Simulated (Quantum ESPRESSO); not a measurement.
The P K edge of atom 2 in ErP (Fm-3m), with 6 Er at 2.80 Å (octahedral, site symmetry m-3m), was computed in 4 ways: excited-electron core hole (neutral cell), full core hole (charged cell), half core hole and no core hole. Program and functional: Quantum ESPRESSO XSpectra, PBEsol, without spin-orbit coupling, Lorentzian half width 0.4 eV; cells of 2 and 8 atoms (the run without a hole in the smaller).

Each run is counted from its own lowest empty level or Fermi level and scaled to a mean of 1 over its first 20 eV.

```
E (eV)  run 1  run 2  run 3  run 4
  -2.0   0.04   0.05   0.04   0.04
  -1.0   0.06   0.08   0.06   0.06
   0.0   0.15   0.25   0.19   0.14
   1.0   0.35   0.47   0.34   0.34
   2.0   0.44   0.50   0.47   0.54
   3.0   0.52   1.04   0.59   0.53
   4.0   0.82   1.51   0.77   1.18
   5.0   1.35   0.96   1.05   1.44
   6.0   0.94   2.09   1.11   1.01
   7.0   1.10   1.56   0.95   2.08
   8.0   1.16   1.57   0.94   1.70
   9.0   2.10   1.71   1.29   1.58
  10.0   1.93   1.22   2.49   1.71
  11.0   1.50   0.75   1.97   1.19
  12.0   0.97   0.66   1.26   0.75
  13.0   0.78   0.99   0.88   0.70
  14.0   1.03   0.73   1.20   1.00
  15.0   0.74   0.97   0.82   0.74
  16.0   0.97   0.60   0.71   0.97
  17.0   0.69   0.87   0.78   0.62
  18.0   0.87   0.95   0.92   0.91
  19.0   1.05   0.63   0.96   0.97
  20.0   0.69   0.75   0.93   0.64
  21.0   0.76   0.84   0.76   0.76
  22.0   0.68   0.91   0.62   0.89
  23.0   0.86   0.96   0.78   0.92
  24.0   0.84   0.86   0.75   0.99
  25.0   0.83   0.94   0.86   0.88
  26.0   0.88   1.33   0.73   1.01
  27.0   1.34   1.63   1.19   1.37
  28.0   1.59   1.57   1.55   1.67
  29.0   1.98   0.86   1.73   1.54
  30.0   1.04   0.70   1.68   0.87
  31.0   0.75   0.76   1.07   0.72
  32.0   0.95   0.73   0.99   0.78
```

**Question.** Which run is which?

Run 1: half core hole (area from −2 to 6 eV 4.4, main maxima 2.4 eV (0.71), 5.4 eV (1.47), 7.5 eV (1.61), 9.0 eV (2.10) and 19.1 eV (1.06)). Run 2: excited-electron core hole (neutral cell) (area from −2 to 6 eV 5.8, main maxima 1.3 eV (0.72), 3.8 eV (1.62), 6.0 eV (2.10), 7.2 eV (1.71) and 8.8 eV (1.74)). Run 3: no core hole (area from −2 to 6 eV 4.0, main maxima 5.6 eV (1.16), 9.9 eV (2.50), 14.3 eV (1.28) and 18.3 eV (1.06)). Run 4: full core hole (charged cell) (area from −2 to 6 eV 4.7, main maxima 2.3 eV (0.74), 4.7 eV (1.63), 7.0 eV (2.15), 8.2 eV (1.72) and 9.8 eV (1.77)). With each curve scaled to its own mean, the area from −2 to 6 eV with the hole is 5.8 against 4.0, and the centre of weight from −1 to 20 eV moves by -1.2 eV: the hole pulls the absorber's empty states down.

Wall times in the study that this comes from, which may hold more runs than are used here (PBEsol, ErP, cutoff 40 Ry), all on 4 MPI ranks of Arm Neoverse V1, shared host:

| program | run | atoms | k-mesh | core hole | wall time |
| --- | --- | --- | --- | --- | --- |
| Quantum ESPRESSO's pw.x | SCF | 2 | 8×8×8 | – | 4 s |
| Quantum ESPRESSO's xspectra.x | absorption spectrum | 2 | 9×9×9 | – | 26 s |
| Quantum ESPRESSO's pw.x | SCF | 8 | 5×5×5 | XCH | 21 s |
| Quantum ESPRESSO's xspectra.x | absorption spectrum | 8 | 5×5×5 | XCH | 57 s |
| Quantum ESPRESSO's pw.x | SCF | 8 | 5×5×5 | FCH | 23 s |
| Quantum ESPRESSO's xspectra.x | absorption spectrum | 8 | 5×5×5 | FCH | 57 s |
| Quantum ESPRESSO's pw.x | SCF | 8 | 5×5×5 | HCH | 23 s |
| Quantum ESPRESSO's xspectra.x | absorption spectrum | 8 | 5×5×5 | HCH | 58 s |

Each time is that of one step. Some steps read the files of earlier runs, which need not all be listed here.

[Banner, clock and machine lines of the logs are left out without a mark of their own.]

[Logs are printed without paths, hosts, clocks, repeated set-up lines and the standing remarks that a program may print on its own settings, such as how far it seeks lower states.]

[Hosts, paths, dates, database ids (printed as entryN), source tags and the programs' standing remarks are cut or masked in the printed files.]

[Lists of maxima count a maximum above −3 eV only where it reaches 4 % of the highest in the window and stands out from its surroundings by 2 % of it (1.5 % where it reaches 55 %); shoulders and weaker maxima are passed over, and of the rest the first, up to two pre-edge ones and the few strongest are named.]

[This study's Quantum ESPRESSO runs used version 7.5.]
